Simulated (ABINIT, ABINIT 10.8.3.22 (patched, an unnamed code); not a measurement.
## NaH (Fm-3m): G0W0 with ABINIT, start to end

Wanted: ground state, empty states, screening and self-energy for NaH (Fm-3m).

Method: PBE and many-body steps on it, plane waves, in ABINIT 10.8.3.22 (patched build).

## 1. The starting structure

The structure is cubic, space group Fm-3m (No. 225). The conventional cell has a = 4.773 Å, b = 4.773 Å, c = 4.773 Å, α = 90.00°, β = 90.00°, γ = 90.00°. Na has 6 H at 2.39 Å nearest. H has 6 Na at 2.39 Å nearest. Farther neighbours are not listed.

The cell and positions are those that the Materials Project relaxed with its own functionals (PBE, PBE+U or r2SCAN), kept fixed.

## 2. Ground state

This step: ABINIT 10.8.3.22 (patched build); DFT, PBE, plane waves, norm-conserving pseudopotentials.

The ground-state density comes first.

run.abi reads:

```
acell 3*1.0 Angstrom
rprim 
  -0.000000000000 2.386421665200 2.386421665200
  2.386421665200 -0.000000000000 2.386421665200
  2.386421665200 2.386421665200 -0.000000000000
ntypat 2
znucl 11 1
natom 2
typat 1 2
xred 
  0.000000000000 0.000000000000 0.000000000000
  0.500000000000 0.500000000000 0.500000000000
pp_dirpath "pseudos"
pseudos "Na.upf, H.upf"
ecut 38
ngkpt 8 8 8
nshiftk 1
shiftk 0 0 0
kptopt 1
chksymbreak 0
nband 10
occopt 1
tolvrs 1e-10
nstep 60
prtwf 0
optforces 0
optstress 0
indata_prefix "in"
outdata_prefix "out"
tmpdata_prefix "tmp"
```

The run is started by

```sh
$ abinit run.abi > log
```

Numbers of over 12 decimals in the logs are rounded to 6 here.

Log:

```text
.Version 10.8.3.22 of ABINIT. v10.8.2 released Aug 2026.

 Symmetries : space group Fm -3 m (#225); Bravais cF (face-center cubic)
================================================================================
 Values of the parameters that define the memory need of the present run
     intxc =       0    ionmov =       0      iscf =       7    lmnmax =       4
     lnmax =       4     mgfft =      36  mpssoang =       2    mqgrid =    3001
     natom =       2  nloc_mem =       1    nspden =       1   nspinor =       1
    nsppol =       1      nsym =      48    n1xccc =       0    ntypat =       2
    occopt =       1   xclevel =       2
-    mband =          10        mffmem =           1         mkmem =          29
       mpw =        2068          nfft =       46656          nkpt =          29
================================================================================
  Rough estimation (10% accuracy) of disk space for files :
================================================================================

--------------------------------------------------------------------------------
------------- Echo of variables that govern the present computation ------------
--------------------------------------------------------------------------------
 -outvars: echo values of preprocessed input variables --------
            acell      1.8897261259E+00  1.8897261259E+00  1.8897261259E+00 Bohr

      chksymbreak           0
             ecut      3.80000000E+01 Hartree
-          fftalg         112

              ixc     -101130
              kpt      0.00000000E+00  0.00000000E+00  0.00000000E+00
                       1.25000000E-01  0.00000000E+00  0.00000000E+00
                       2.50000000E-01  0.00000000E+00  0.00000000E+00
                       3.75000000E-01  0.00000000E+00  0.00000000E+00
                       5.00000000E-01  0.00000000E+00  0.00000000E+00
                       1.25000000E-01  1.25000000E-01  0.00000000E+00
                       2.50000000E-01  1.25000000E-01  0.00000000E+00
                       3.75000000E-01  1.25000000E-01  0.00000000E+00
                       5.00000000E-01  1.25000000E-01  0.00000000E+00
   [... 18 further rows ...]
                      -3.75000000E-01  5.00000000E-01  1.25000000E-01
                      -2.50000000E-01  5.00000000E-01  2.50000000E-01
         kptrlatt        8    0    0      0    8    0      0    0    8
          kptrlen      5.10212431E+01
P           mkmem          29
            natom           2
            nband          10
            ngfft          36      36      36
             nkpt          29
            nstep          60
             nsym          48
           ntypat           2
              occ      2.000000  2.000000  2.000000  2.000000  2.000000  0.000000
                       0.000000  0.000000  0.000000  0.000000
        optforces           0
        optstress           0
            prtwf           0
            rprim     -0.0000000000E+00  2.3864216652E+00  2.3864216652E+00
[...]
spgroup         225

           tolvrs      1.00000000E-10

             xred      0.0000000000E+00  0.0000000000E+00  0.0000000000E+00
[...]
znucl       11.00000    1.00000

================================================================================

 chkinp: Checking input parameters for consistency.

================================================================================
== DATASET  1 ==================================================================
-   mpi_nproc: 1, omp_nthreads: -1 (-1 if OMP is not activated)

--- !DatasetInfo
iteration_state: {dtset: 1, }
dimensions: {natom: 2, nkpt: 29, mband: 10, nsppol: 1, nspinor: 1, nspden: 1, mpw: 2068, }
cutoff_energies: {ecut:  38.0, pawecutdg:  -1.0, }
electrons: {nelect:   1.00000000E+01, charge:   0.00000000E+00, occopt:   1.00000000E+00, tsmear:   1.00000000E-02, }

 Real(R)+Recip(G) space primitive vectors, cartesian coordinates (Bohr,Bohr^-1):
 R(1)=  0.0000000  4.5096834  4.5096834  G(1)= -0.1108725  0.1108725  0.1108725
 R(2)=  4.5096834  0.0000000  4.5096834  G(2)=  0.1108725 -0.1108725  0.1108725
 R(3)=  4.5096834  4.5096834  0.0000000  G(3)=  0.1108725  0.1108725 -0.1108725
 Unit cell volume ucvol=  1.8342906E+02 bohr^3
 Angles (23,13,12)=  6.00000000E+01  6.00000000E+01  6.00000000E+01 degrees

 getcut: wavevector=  0.0000  0.0000  0.0000  ngfft=  36  36  36
         ecut(hartree)=     38.000   => boxcut(ratio)=   2.03416

--- Pseudopotential description ------------------------------------------------
- Na Generated using ONCVPSP code by D. R. Hamann
- 11.00000   9.00000  171031                  znucl, zion, pspdat
12 -101130 1 -1 1992                          pspcod,pspxc,lmax,lloc,mmax
     nproj     2     2
  pspatm : epsatm=    9.36084378
         --- l  ekb(1:nproj) -->
[...]
pspatm: atomic psp has been read  and splines computed

- H Generated using ONCVPSP code by D. R. Hamann
-  1.00000   1.00000  171031                  znucl, zion, pspdat
12 -101130 1 -1 1166                          pspcod,pspxc,lmax,lloc,mmax
     nproj     2     1
  pspatm : epsatm=    0.36186929
         --- l  ekb(1:nproj) -->
             0   -1.701123   -0.534484
             1   -0.503321
 pspatm: atomic psp has been read  and splines computed

   9.72271307E+01                                ecore*ucvol(ha*bohr**3)
--------------------------------------------------------------------------------

_setup2: Arith. and geom. avg. npw (full set) are    2052.658    2052.646

================================================================================

--- !BeginCycle
iteration_state: {dtset: 1, }
solver: {iscf: 7, nstep: 60, nline: 4, wfoptalg: 0, }
tolerances: {tolvrs: 1.00E-10, }

     iter   Etot(hartree)      deltaE(h)  residm     vres2
 ETOT  1  -46.291529577558    -4.629E+01 3.350E-02 7.365E+01
 ETOT  2  -46.311239076896    -1.971E-02 1.175E-03 1.482E+00
 ETOT  3  -46.311321910657    -8.283E-05 1.099E-04 2.517E-02
 ETOT  4  -46.311322770403    -8.597E-07 4.265E-05 5.223E-03
 ETOT  5  -46.311323866149    -1.096E-06 4.441E-06 9.458E-05
 ETOT  6  -46.311323869175    -3.027E-09 6.525E-06 1.708E-06
 ETOT  7  -46.311323869364    -1.893E-10 3.206E-07 1.550E-08
 ETOT  8  -46.311323869363     1.720E-12 8.950E-07 4.010E-10
 ETOT  9  -46.311323869365    -2.700E-12 4.204E-08 1.143E-12

 At SCF step    9       vres2   =  1.14E-12 < tolvrs=  1.00E-10 =>converged.

--- !ResultsGS
iteration_state: {dtset: 1, }
comment   : Summary of ground state results
lattice_vectors:
- [ -0.0000000,   4.5096834,   4.5096834, ]
- [  4.5096834,  -0.0000000,   4.5096834, ]
- [  4.5096834,   4.5096834,  -0.0000000, ]
lattice_lengths: [   6.37766,    6.37766,    6.37766, ]
lattice_angles: [ 60.000,  60.000,  60.000, ] # degrees, (23, 13, 12)
lattice_volume:   1.8342906E+02
convergence: {deltae: -2.700E-12, res2:  1.143E-12, residm:  4.204E-08, diffor:  0.000E+00, }
etotal    :  -4.63113239E+01
entropy   :   0.00000000E+00
fermie    :  -1.85221226E-02
cartesian_stress_tensor: null
pressure_GPa: null
xred      :
- [  0.0000E+00,   0.0000E+00,   0.0000E+00, Na]
- [  5.0000E-01,   5.0000E-01,   5.0000E-01,  H]
cartesian_forces: null
force_length_stats: {min: null, max: null, mean: null, }

 Integrated electronic density in atomic spheres:
 ------------------------------------------------
 Atom  Sphere_radius  Integrated_density
    1        2.00000          7.95583987
    2        2.00000          1.20983588
================================================================================

 ----iterations are completed or convergence reached----

 Mean square residual over all n,k,spin=   24.582E-11; max=  42.037E-09
 reduced coordinates (array xred) for    2 atoms
       0.000000000000      0.000000000000      0.000000000000
       0.500000000000      0.500000000000      0.500000000000
 rms dE/dt=  0.0000E+00; max dE/dt=  0.0000E+00; dE/dt below (all hartree)
    1       0.000000000000      0.000000000000      0.000000000000
    2       0.000000000000      0.000000000000      0.000000000000

 cartesian coordinates (angstrom) at end:
    1      0.000000     0.000000     0.000000
    2      2.386422     2.386422     2.386422
 length scales=  1.889726125908  1.889726125908  1.889726125908 bohr
              =  1.000000000000  1.000000000000  1.000000000000 angstroms
 prteigrs : about to open file out_EIG
 Fermi (or HOMO) energy (hartree) =  -0.01852   Average Vxc (hartree)=  -0.28806
 Eigenvalues (hartree) for nkpt=  29  k points:
 kpt#   1, nband= 10, wtk=  0.00195, kpt=  0.0000  0.0000  0.0000 (reduced coord)
  -1.86278   -0.82977   -0.82977   -0.82977   -0.15514    0.37653    0.56757    0.56757
   0.56757    0.59999
 prteigrs : prtvol=0 or 1, do not print more k-points.

--- !EnergyTerms
iteration_state     : {dtset: 1, }
comment             : Components of total free energy in Hartree
kinetic             :  2.84203933901283E+01
hartree             :  1.82320670895162E+01
xc                  : -7.24742259390475E+00
Ewald energy        : -2.19291383513425E+01
psp_core            :  5.30053031163804E-01
local_psp           : -4.93951463479213E+01
non_local_psp       : -1.49221300870052E+01
total_energy        : -4.63113238693654E+01
total_energy_eV     : -1.26019532137202E+03
band_energy         : -8.83408900431484E+00

== END DATASET(S) ==============================================================
================================================================================

 -outvars: echo values of variables after computation  --------
           etotal     -4.6311323869E+01
            nband          10
             nkpt          29
          spgroup         225
 [... the other variables as echoed above ...]

 Calculation completed.
```

Wall time 11 s (1 MPI rank of Arm Neoverse V2, shared host); peak memory 0.07 GiB.

This step gave:

```
total energy               : -1260.1953 eV
gap                        : 3.829 eV
k of the valence top       : -0.25, 0.5, 0.25
k of the conduction bottom : 0.5, 0, 0
least direct gap           : 4.708 eV
```

The gap is indirect, with the least direct gap 0.88 eV higher.

(Part 1 of 3 ends here.)

[Paths, hosts, dates, memory and timing lines, banners, echoed tables and standing remarks are left out of the program output.]

[Logs are printed without paths, hosts, clocks, repeated set-up lines and the standing remarks that a program may print on its own settings, such as how far it seeks lower states.]

[Runs of the session that timed out or met a known fault of the program may be left out.]

[Hosts, paths, dates, database ids (printed as entryN), source tags and the programs' standing remarks are cut or masked in the printed files.]

[G0W0 gaps are taken among the corrected bands and points alone; a level outside them can change the order at an edge.]

[Where the unnamed code stands beside ABINIT at settings called matched, ABINIT's density can come from a denser mesh and the files from another edition; pairs whose starting gaps differed by over 0.03 eV were left out, so agreement reads better than it is.]
